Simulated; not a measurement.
# AlN (F-43m): phonon inputs changed

Aim: a phonon run on AlN (F-43m) at the usual settings, then tests of other inputs against it.

Calculated with an electronic-structure code; DFT LDA, scalar-relativistic, plane waves, PAW; PAW set soft_1.

**1. Starting point**

The structure is cubic, space group F-43m (No. 216). The conventional cell has a = 4.342 Å, b = 4.342 Å, c = 4.342 Å, α = 90.00°, β = 90.00°, γ = 90.00°. Al has 4 N at 1.88 Å nearest. Nearest to N lie 4 Al at 1.88 Å. Farther neighbours and most contacts between anions are not listed.

As a file:

```cif
data_structure
_symmetry_space_group_name_H-M 'P 1'
_symmetry_Int_Tables_number 1
_cell_length_a 3.0703
_cell_length_b 3.0703
_cell_length_c 3.0703
_cell_angle_alpha 60.000
_cell_angle_beta 60.000
_cell_angle_gamma 60.000
_cell_volume 20.47
loop_
_atom_site_label
_atom_site_type_symbol
_atom_site_fract_x
_atom_site_fract_y
_atom_site_fract_z
_atom_site_occupancy
Al1 Al 0.00000 0.00000 0.00000 1
N2 N 0.75000 0.75000 0.75000 1
```

**2. Zone-centre response**

The cell comes from relaxations at this level that are not shown. The zone centre comes first: it holds the modes that light can see, as far as symmetry allows. The response to a homogeneous field gives the Born charges and the dielectric tensor, and its change with displacement the Raman tensors.

File input.yaml:

```yaml
crystal:
  lattice:
    - [0.0, 2.1710348887, 2.1710348887]
    - [2.1710348887, 0.0, 2.1710348887]
    - [2.1710348887, 2.1710348887, 0.0]
  atoms:
    - { symbol: Al, position: [0.0, 0.0, 0.0] }
    - { symbol: "N", position: [0.75, 0.75, 0.75] }
kpoints:
  mp_grid: { grid: [8, 8, 8] }
hamiltonian:
  xc: lda
  pseudopotentials: { kind: paw, paw: { folder: soft_1 }, xc_functional: pbe }
scf:
  occupations: { method: fixed }
output:
  eigenvalues: true
phonons:
  method: dfpt
  dielectric: true
  rigid_motions: translations
  raman: true
```

Launch:

```bash
> dft run input.yaml --threads 4 --pin off --max-ram 10240MiB --backend cpu --events-out ev --progress --plain --runs-dir out
```

Numbers of over 12 decimals in the logs are rounded to 6 here.

Output:

```text
Engine: dft, x86_64-unknown-linux-gnu
Pseudopotentials: kind: paw
Pseudopotential: Al, paw, valence charge 3, recommended cutoff 420 eV (normal), soft_1/Al.paw
Pseudopotential: N, paw, valence charge 5, recommended cutoff 420 eV (normal), soft_1/N.paw
Functional definition: SPW92
  exchange = slater_x
  correlation = pw_c
Crystal: 2 atoms, lattice volume = 20.466 Å³
Basis set: ecut = 420 eV, 411 PW (Γ), exchange–correlation on 48×48×48 points (8 copies of the dense FFT grid, shifted against one another)
Bands: 8, of which v1, the nominal top of the filled ones, is band 4 counted from 1 (3 counted from 0)
Symmetry: 24 space group operations
k-points: 95 of 512 (irreducible under 4 space group operations, time reversal used)
Non-local potential: Al, projectors of the file, l = 0: 2, l = 1: 2, l = 2: 1
Non-local potential: N, projectors of the file, l = 0: 2, l = 1: 2, l = 2: 1
PAW form: soft (Blöchl's): semilocal exchange-correlation on the pseudo side does not see the compensation charge
PAW frozen core: Al, regenerated for the run's functional, and the local potential with it (the file was generated under x = pbe(κ = 0.804, μ = 0.219515), c = pbe(β = 0.066725))
PAW frozen core: N, regenerated for the run's functional, and the local potential with it (the file was generated under x = pbe(κ = 0.804, μ = 0.219515), c = pbe(β = 0.066725))
PAW one-centre angular grid: Al, 110 points (default); XC on 64 Gauss nodes
PAW one-centre angular grid: N, 110 points (default); XC on 64 Gauss nodes
Initial density: superposition of atomic densities (chi_scale 0.1, normalization cell, long waves kept (reshape's long-wave potential 0.00 eV rms))
Initial wavefunctions: pseudopotential atomic-orbital guess
Functional: x = slater, c = lda
SCF iter   1: F=—  HF=-891.330789 eV  |F-HF|=—  |Δ(HF+E_count)|=         —  Δρ=1.37e-1  dr2=4.64e0  ethr=3.10e-3  ⟨swp⟩=4.2  Hψ=4961  notcnv=0  defer=6
preconditioner: auto → none  [insulator: Δε(μ)=5.624 eV  Ē_g=16.612 eV  n_scr=0 (ndim 8)  ℏωp=23.2 eV  f_vac=0.000  ε∞_Penn≈3.0]
SCF iter   2: F=—  HF=-890.057818 eV  |F-HF|=—  |Δ(HF+E_count)|=    1.27e0  Δρ=7.76e-2  dr2=7.50e-1  ethr=3.10e-3  ⟨swp⟩=2.7  Hψ=2371  notcnv=0  defer=131
SCF iter   3: F=—  HF=-889.831444 eV  |F-HF|=—  |Δ(HF+E_count)|=   2.26e-1  Δρ=2.21e-2  dr2=5.17e-2  ethr=3.10e-3  ⟨swp⟩=2.5  Hψ=1721  notcnv=0  defer=163
SCF iter   4: F=—  HF=-889.811075 eV  |F-HF|=—  |Δ(HF+E_count)|=   2.04e-2  Δρ=8.43e-4  dr2=4.60e-5  ethr=6.46e-4  ⟨swp⟩=2.0  Hψ=946  notcnv=0  defer=188
SCF iter   5: F=—  HF=-889.811046 eV  |F-HF|=—  |Δ(HF+E_count)|=   2.88e-5  Δρ=2.73e-4  dr2=5.67e-6  ethr=5.75e-7  ⟨swp⟩=2.0  Hψ=1142  notcnv=0  defer=182
SCF iter   6: F=—  HF=-889.811042 eV  |F-HF|=—  |Δ(HF+E_count)|=   4.06e-6  Δρ=2.79e-5  dr2=7.38e-8  ethr=7.09e-8  ⟨swp⟩=2.0  Hψ=1140  notcnv=0  defer=7
SCF iter   7: F=—  HF=-889.811042 eV  |F-HF|=—  |Δ(HF+E_count)|=   5.37e-7  Δρ=4.64e-6  dr2=1.93e-9  ethr=9.22e-10  ⟨swp⟩=2.0  Hψ=1083  notcnv=0  defer=3
SCF iter   8: F=-889.811042 eV  HF=-889.811042 eV  |F-HF|=3.41e-13  |Δ(HF+E_count)|=  2.14e-10  Δρ=1.38e-7  dr2=1.49e-12  ethr=1.25e-12  ⟨swp⟩=6.0  Hψ=3495  notcnv=0
SCF 1 converged in 8 iterations: F = -889.811042 eV  dr2 = 1.49e-12
  greatest PAW one-centre occupation: 0.783 electrons in one spin orbital (limit 2), on the N atom at site 1 (counted from 0), in its partial waves of l = 0
DFPT response loops at Γ: preconditioner auto → none (the input reference at scf.mixing.eps_inf says where Resta's filter doesn't serve); β = 0.50; Broyden in place of MSR1
── the response to a field inside a basis, on 10×10×10 k-points: an SCF that follows is theirs, and a resumed run solves both again ──
Bands: 5, of which v1, the nominal top of the filled ones, is band 4 counted from 1 (3 counted from 0)
k-points: 110
Initial density: handed on by an earlier stage of this run
Initial wavefunctions: pseudopotential atomic-orbital guess (no wavefunctions were taken with the density)
Eigensolver: Dense (110 Hₖ)
SCF iter   1: F=—  HF=-889.813615 eV  |F-HF|=—  |Δ(HF+E_count)|=         —  Δρ=5.28e-4  dr2=7.20e-6  ethr=1.00e-1
preconditioner: auto → none  [insulator: Δε(μ)=3.436 eV  Ē_g=11.396 eV  n_scr=0 (ndim 8)  ℏωp=23.2 eV  f_vac=0.000  ε∞_Penn≈5.2]
SCF iter   2: F=—  HF=-889.813616 eV  |F-HF|=—  |Δ(HF+E_count)|=   9.20e-7  Δρ=2.57e-4  dr2=2.07e-6  ethr=9.00e-8
SCF iter   3: F=—  HF=-889.813616 eV  |F-HF|=—  |Δ(HF+E_count)|=   8.43e-7  Δρ=8.48e-5  dr2=1.01e-6  ethr=2.59e-8
SCF iter   4: F=—  HF=-889.813616 eV  |F-HF|=—  |Δ(HF+E_count)|=   2.90e-7  Δρ=7.56e-6  dr2=3.02e-9  ethr=1.27e-8
SCF iter   5: F=-889.813616 eV  HF=-889.813616 eV  |F-HF|=4.55e-13  |Δ(HF+E_count)|=  3.37e-10  Δρ=1.36e-7  dr2=8.84e-13  ethr=3.78e-11
SCF 1 converged in 5 iterations: F = -889.813616 eV  dr2 = 8.84e-13
DFPT response loops at Γ: mixed as the last ones told, above
DFPT response loops at Γ: mixed as the last ones told, above
SCF converged after 8 iterations
Free energy (F): -889.811042 eV
Harris-Foulkes:  -889.811042 eV  (|F-HF|=3.41e-13)
Internal energy: -889.811042 eV  (E = F + TS)
E sigma→0 (E₀):  -889.811042 eV
Fermi energy:    6.855952 eV
--- Per-component energies (eV) ---
  E_band       = 14.528391
  E_kinetic    = 156.782083
  E_local      = -208.050734  (includes V_loc(G=0)·N_el)
  E_nonlocal   = 46.757450
  E_hartree    = 75.721134
  E_xc         = -98.122792
  E_vxc        = -106.825084  (∫ρ·V_xc dr)
  E_paw        = -564.660886  (= ΣΔE_a)
  E_vpaw       = -25.578484  (= ΣTr[D̂ρ^β])
  E_aug_tail   = 0.000892  (compensation charges beyond the density's cutoff)
  E_ewald      = -298.373949
  E_core_change = 0.135761  (= ΣΔE_core)
  E_smearing   = -0.000000  (= −TS)
  E_closure    = 0.000000  (closes the sum)
  Σ components = -889.811042   (vs F -889.811042, Δ=0.00e0)
--- Band table (eV; the first three rows and the last of 95) ---
  k-point 0: bands = ["-8.0588", "6.8560", "6.8560", "6.8560", "11.2430", "19.3862", "19.3862", "19.3862"]
  k-point 1: bands = ["-7.8224", "5.6824", "6.7769", "6.7769", "12.1575", "18.8216", "19.5573", "19.5573"]
  k-point 2: bands = ["-7.1705", "3.5734", "6.5982", "6.5982", "13.4348", "17.8254", "19.1317", "19.1317"]
  k-point 94: bands = ["-5.1556", "3.0231", "3.3276", "4.1009", "12.8587", "18.1958", "18.8608", "19.0860"]
--- Phonons (Γ-DFPT): 2 representative perturbations + reference, on 95 of 512 k-points (Σ response iterations 6) ---
  k mesh reduced under 4 symmetry operations, with k and −k counted as one. Each operation leaves every solved perturbation unchanged. A smaller set is not considered because the run solves the response to a homogeneous field
  ASR residual: 8.136e-5 → 0.000e0 eV/Å²; symmetrization residual: 1.249e-7 eV/Å²
  ASR residual per site (eV/Å²): 2.53e-5 8.14e-5
  Γ frequencies (cm⁻¹): 0.00 0.00 0.00 665.01 665.01 665.01
  ε∞ (high-frequency dielectric tensor):
        4.539382     0.000000    -0.000000
        0.000000     4.539382     0.000000
       -0.000000     0.000000     4.539382
  ε⁰ (static dielectric tensor: ions relaxed, cell fixed):
        8.355364    -0.000000     0.000000
       -0.000000     8.355364     0.000000
        0.000000     0.000000     8.355364
  ε⁰ − ε∞ (ionic part):
        3.815983    -0.000000     0.000000
       -0.000000     3.815983     0.000000
        0.000000     0.000000     3.815983
  softest optical mode at Γ: 665.01 cm⁻¹; the repairs (sum rule, projections) moved no ω² at Γ by more than (1.26 cm⁻¹)²
  Born effective charges Z* (e; rows j = field, columns β = displacement):
    site 0:
         2.54397   -0.00000    0.00000
         0.00000    2.54397    0.00000
         0.00000    0.00000    2.54397
    site 1:
        -2.54397    0.00000   -0.00000
        -0.00000   -2.54397   -0.00000
        -0.00000   -0.00000   -2.54397
  Z* charge neutrality: 8.298e-4 e pre-enforcement
  solved inside a basis spanned on kpoints, on 10×10×10 k-points transformed towards the longest dipole: ε∞ is read to err by 1.1e-2, Z* by 8.8e-3 e (field_mesh: kpoints solves on kpoints); Z* is corrected for what the basis lacks
  Raman tensors (in the event stream and the table raman_tensors.tsv): an entry may err by 7.2e-4 Å², one of the second-order susceptibility by 1.4e-3 pm/V (basis, points and sum rule); their sum over the sites missed zero by 1.375e-6 Å² ahead of its enforcement
  optical modes at Γ without the LO–TO term, one row a degenerate level:
      ω (cm⁻¹)  modes    IR ((D/Å)²/amu)  static Raman (Å⁴/amu)  depolarisation
        665.01      3            48.5799                16.1300           0.750
  optical modes at Γ + LO–TO along q̂ = [1.0000, 0.0000, 0.0000]:
      ω (cm⁻¹)  modes    IR ((D/Å)²/amu)  static Raman (Å⁴/amu)  depolarisation
        665.01      2            32.3866                10.7533           0.750
        902.22      1            16.1933                 4.9432           0.750
  optical modes at Γ + LO–TO along q̂ = [0.0000, 1.0000, 0.0000]:
      ω (cm⁻¹)  modes    IR ((D/Å)²/amu)  static Raman (Å⁴/amu)  depolarisation
        665.01      2            32.3866                10.7533           0.750
        902.22      1            16.1933                 4.9432           0.750
  optical modes at Γ + LO–TO along q̂ = [0.0000, 0.0000, 1.0000]:
      ω (cm⁻¹)  modes    IR ((D/Å)²/amu)  static Raman (Å⁴/amu)  depolarisation
        665.01      2            32.3866                10.7533           0.750
        902.22      1            16.1933                 4.9432           0.750
```

It took 12 s on 4 threads of AMD EPYC 9R14 (Zen 4), shared host; peak memory 0.67 GiB.

In the SCF lines HF is the Harris–Foulkes energy and dr2 the Hartree energy of the density residual, in eV; the loop may stop once dr2 is under the threshold and the program's other checks hold. Hψ counts applications of the Hamiltonian.

Numbers from this step:

```yaml
gap_on_the_k_mesh: 3.250 eV
volume_per_atom: 10.23 Å³
sum_rule_residual_before_enforcement: 8.14e-5 eV/Å²
miss_of_the_charge_sum_rule: 8.30e-4 e
estimated_error_of_the_dielectric_tensor: 0.01139
estimated_error_of_the_born_charges: 0.008841 e
point_group: -43m
highest_optical_mode_at_the_zone_centre_no_lo_to_term: 665.0 cm⁻¹
lowest_optical_zone_centre_mode: 665.0 cm⁻¹
mean_high_frequency_dielectric_constant: 4.539
largest_born_charge_third_of_the_trace: 2.544 e
mean_static_dielectric_constant: 8.355
top_of_the_zone_centre_spectrum_with_the_field: 902.2 cm⁻¹
```

Without the LO-TO term. Patterns of degenerate modes are one choice out of their space. Modes at Γ, with each element's share of the kinetic energy:

| mode | frequency (cm⁻¹) | symmetry | Al % | N % |
| --- | --- | --- | --- | --- |
| 1 | 0.0 | acoustic | 66 | 34 |
| 2 | 0.0 | acoustic | 66 | 34 |
| 3 | 0.0 | acoustic | 66 | 34 |
| 4 | 665.0 | T2 | 34 | 66 |
| 5 | 665.0 | T2 | 34 | 66 |
| 6 | 665.0 | T2 | 34 | 66 |

Displacements in mode 6 (665.0 cm⁻¹), the largest set to 1:
```
Al1  0.00 -0.52  0.00
N2   0.00  1.00  0.00
```

Before it was imposed, the acoustic sum rule was missed by 8.1e-5 eV/Å² and the charge sum rule by 8.3e-4 e. Small misses are needed for a sound result but don't prove that mesh and cutoff are converged. The lowest optical mode is real, 665 cm⁻¹.

**3. Response at finite wavevector**

Stability and thermal properties need the whole zone. Linear response on a 4×4×4 q mesh gives force constants as far as a supercell of that size would, and the tensors from the zone-centre run are typed in so that the long-range dipole term is interpolated apart.

input.yaml, the sections that differ from step 2:

```yaml
phonons:
  method: dfpt
  qmesh: [4, 4, 4]
  temperatures: { t_max: 1000, t_step: 50 }
  qpath:
    path:
      - [[0.0, 0.0, 0.0], [-0.5, -0.5, 0.0], [-0.375, -0.375, 0.25]]
      - [[-0.375, 0.0, 0.375], [0.0, 0.0, 0.0], [0.0, 0.0, 0.5], [-0.5, -0.25, 0.25], [-0.5, -0.5, 0.0]]
    npoints: 10
  non_analytic_term:
    high_frequency_dielectric_tensor: [[4.5394, 0.0, 0.0], [0.0, 4.5394, 0.0], [0.0, 0.0, 4.5394]]
    born_effective_charges:
      - { species: Al, tensor: [[2.544, 0.0, 0.0], [0.0, 2.544, 0.0], [0.0, 0.0, 2.544]] }
      - { species: "N", tensor: [[-2.544, 0.0, 0.0], [0.0, -2.544, 0.0], [0.0, 0.0, -2.544]] }
    source: "zone-centre run at this cell"
# crystal, kpoints, hamiltonian, scf, output: as in step 2
```

Output:

```text
Warning: phonons: the dynamical matrix that this run interpolates holds no multipole term above the dipole-dipole one, and a site of this crystal is no centre of inversion, so its interpolated transverse optical and acoustic branches and sound speeds can stay off near Gamma, and the density of states and the thermodynamics with them. What a run solves at a wave vector of phonons.qpoints, Gamma apart, where the deck admits one, is free of this, and under fd what a larger phonons.supercell samples
[...]
Crystal: 2 atoms, lattice volume = 20.466 Å³
Basis set: ecut = 420 eV, 411 PW (Γ), exchange–correlation on 48×48×48 points (8 copies of the dense FFT grid, shifted against one another)
Bands: 8, of which v1, the nominal top of the filled ones, is band 4 counted from 1 (3 counted from 0)
Symmetry: 24 space group operations
k-points: 29 of 512 (time reversal used)
[...]
SCF iter   1: F=—  HF=-891.330786 eV  |F-HF|=—  |Δ(HF+E_count)|=         —  Δρ=1.37e-1  dr2=4.64e0  ethr=3.10e-3  ⟨swp⟩=4.2  Hψ=1518  notcnv=0  defer=3
[...]
SCF iter   8: F=-889.811042 eV  HF=-889.811042 eV  |F-HF|=5.68e-13  |Δ(HF+E_count)|=  2.16e-10  Δρ=1.35e-7  dr2=1.45e-12  ethr=1.00e-12  ⟨swp⟩=4.6  Hψ=1194  notcnv=0
SCF 1 converged in 8 iterations: F = -889.811042 eV  dr2 = 1.45e-12
[...]
NSCF: frozen V_eff on 29 k-points
[...]
DFPT response loops at q = (0, 0, 0) (fractional): preconditioner auto → none (the input reference at scf.mixing.eps_inf says where Resta's filter doesn't serve); β = 0.50; Broyden in place of MSR1
[...]
SCF converged after 8 iterations
Free energy (F): -889.811042 eV
[...]
Internal energy: -889.811042 eV  (E = F + TS)
E sigma→0 (E₀):  -889.811042 eV
Fermi energy:    6.855952 eV
[...]
--- Band table (eV; the first three rows and the last of 29) ---
[...]
--- Phonons (Γ-DFPT): 2 representative perturbations + reference (Σ response iterations 6) ---
  ASR residual: 7.630e-5 → 0.000e0 eV/Å²; symmetrization residual: 4.199e-7 eV/Å²
  ASR residual per site (eV/Å²): 2.07e-5 7.63e-5
  Γ frequencies (cm⁻¹): 0.00 0.00 0.00 665.01 665.01 665.01
--- Phonons (arbitrary-q DFPT): 8 irreducible q on the 4×4×4 mesh ---
  q = [0.0000, 0.0000, 0.0000] (star 1, of the zone-centre solve; hermiticity 5.60e-8, symmetrization 1.08e-14): -0.00 -0.00 0.00 665.01 665.01 665.01
  q = [0.0000, 0.0000, 0.2500] (star 8, 2 solved perturbations on 288 of 512 k-point pairs; hermiticity 4.15e-8, symmetrization 5.61e-15): 163.96 163.96 369.54 660.98 660.98 844.07
[...]
q = [0.0000, 0.2500, 0.2500] (star 6, 4 solved perturbations in 528 linear systems a pass and spin channel, the states on 164 of 512 k-point pairs; hermiticity 3.60e-8, symmetrization 3.43e-15): 247.34 247.34 351.52 669.10 669.10 845.88
[...]
sum rule: each row above includes the acoustic sum rule's correction from the zone centre's row sums; it moved no ω² by more than (1.22 cm⁻¹)²
  mesh force constants: q→R imaginary residual 3.66e-18; ASR residual 7.630e-5 → 0.000e0 eV/Å²; symmetrization residual 1.421e-14 eV/Å²
  interpolated dispersion: 63 rows × 6 modes
  density of states and harmonic sums: on the 24×24×24 q-mesh, interpolated from the force constants of a 4×4×4 supercell (with the dipole–dipole term of supplied tensors)
  largest difference from the sums on the solved wave vectors: F 7.25e-3 eV, S 1.13e-5 and C_V 3.94e-6 eV/K
  zero-point energy: 0.196130 eV/cell   skipped modes (ω ≤ 0): 3   left out of the sums: 3.62e-5 of the cell's modes: C_V's classical limit lies that fraction below 3 k_B per atom; for a crystal, a wire or a layer, F and S can be off by more, and a phonons.interpolated_qmesh denser along its periods is the remedy for the sampling
```

Run time: 9.8 s. Hardware: 4 threads; peak memory 0.61 GiB.

This step gave:

```yaml
sum_rule_residual_before_enforcement: 7.63e-5 eV/Å²
lowest_frequency_on_the_path: 0 cm⁻¹
highest_frequency_on_the_path_or_at_a_solved_wavevector: 902.2 cm⁻¹
mean_frequency: 527.3 cm⁻¹
debye_temperature_second_moment: 1046 K
logarithmic_mean_frequency: 481.6 cm⁻¹
lowest_mode_on_the_q_mesh_acoustic_modes_at_gamma_apart: 164.0 cm⁻¹
zero_point_energy_per_atom: 98.06 meV
heat_capacity_at_300_k: 15.03 J/(mol atoms K)
vibrational_entropy_at_300_k: 10.16 J/(mol atoms K)
edges_of_the_widest_gap_between_branches_on_path_and_mesh: 591.1, 653.3 cm⁻¹
```

Frequencies (cm⁻¹) solved at each irreducible wavevector; negative means imaginary. Frequencies by wavevector, by row:

| q in reciprocal lattice units | star | mode 1 | mode 2 | mode 3 | mode 4 | mode 5 | mode 6 |
| --- | --- | --- | --- | --- | --- | --- | --- |
| 0 0 0 | 1 | 0 | 0 | 0 | 665 | 665 | 665 |
| 0 0 0.25 | 8 | 164 | 164 | 369.5 | 661 | 661 | 844.1 |
| 0 0 -0.5 | 4 | 226.6 | 226.6 | 583.5 | 655.6 | 655.6 | 733.7 |
| 0 0.25 0.25 | 6 | 247.3 | 247.3 | 351.5 | 669.1 | 669.1 | 845.9 |
| 0 0.25 -0.5 | 24 | 294.5 | 364.5 | 511.4 | 662.4 | 683.3 | 744.9 |
| 0 0.25 -0.25 | 12 | 240.1 | 363.2 | 459.5 | 653.5 | 689.7 | 770.5 |
| 0 -0.5 -0.5 | 3 | 337.9 | 337.9 | 591.1 | 669 | 669 | 719 |
| 0.25 -0.5 -0.25 | 6 | 373.1 | 419.2 | 511.8 | 661.5 | 673.8 | 725.3 |

Symmetry leaves 8 wavevectors to solve. The lowest mode among them, the acoustic zeros apart, lies at q = (0, 0, 0.25) and is real, 164 cm⁻¹.

(Part 1 of 3 ends here.)

[Logs are printed without paths, hosts, clocks, repeated set-up lines and the standing remarks that a program may print on its own settings, such as how far it seeks lower states.]

[Hosts, paths, dates, database ids (printed as entryN), source tags and the programs' standing remarks are cut or masked in the printed files.]
